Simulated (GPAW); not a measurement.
An input for GPAW 26.7.0 (BN (Qingsongite)):

```python
import json
import numpy as np
from gpaw.mpi import world
from gpaw.response.g0w0 import G0W0

gw = G0W0('full.gpw',
    filename='gw',
    kpts=[0, 24],
    bands=(2, 6),
    ecut=105,
    nbands=28,
    integrate_gamma='WS',
    ppa=True,
    xc='rALDA',
    fxc_mode='GWG')
gw.calculate()
res = {mode: {k: v for k, v in r.items() if k != 'sigma_eskwn'}
       for mode, r in gw.all_results.items()}

if world.rank == 0:
    with open('result.json', 'w') as f:
        json.dump(res, f, default=lambda x: x.tolist())
```

```sh
mpirun -n 4 gpaw python run.py
```

The stored states that it reads are on a 8×8×8 mesh. It takes space group F-43m (No. 216, cubic). The conventional cell has a = 3.615 Å, b = 3.615 Å, c = 3.615 Å, α = 90.00°, β = 90.00°, γ = 90.00°. Nearest to B lie 4 N at 1.57 Å. Nearest to N lie 4 B at 1.57 Å. Farther neighbours and most contacts between anions are not listed.

Q: Estimate wall time and host memory on 4 MPI ranks of Intel Xeon Platinum 8375C at 2.90GHz (Ice Lake), shared host.

It took 26 s; on shared hardware allow 13 s to 51 s. Peak host memory was 1.1 GiB.

The screening grows as filled bands × empty bands × pairs of k points, times the square of the screening basis for the matrix.

[Paths, hosts, dates, memory and timing lines, banners, echoed tables and standing remarks are left out of the program output.]

[Logs are printed without paths, hosts, clocks, repeated set-up lines and the standing remarks that a program may print on its own settings, such as how far it seeks lower states.]

[Runs of the session that timed out or met a known fault of the program may be left out.]

[Hosts, paths, dates, database ids (printed as entryN), source tags and the programs' standing remarks are cut or masked in the printed files.]
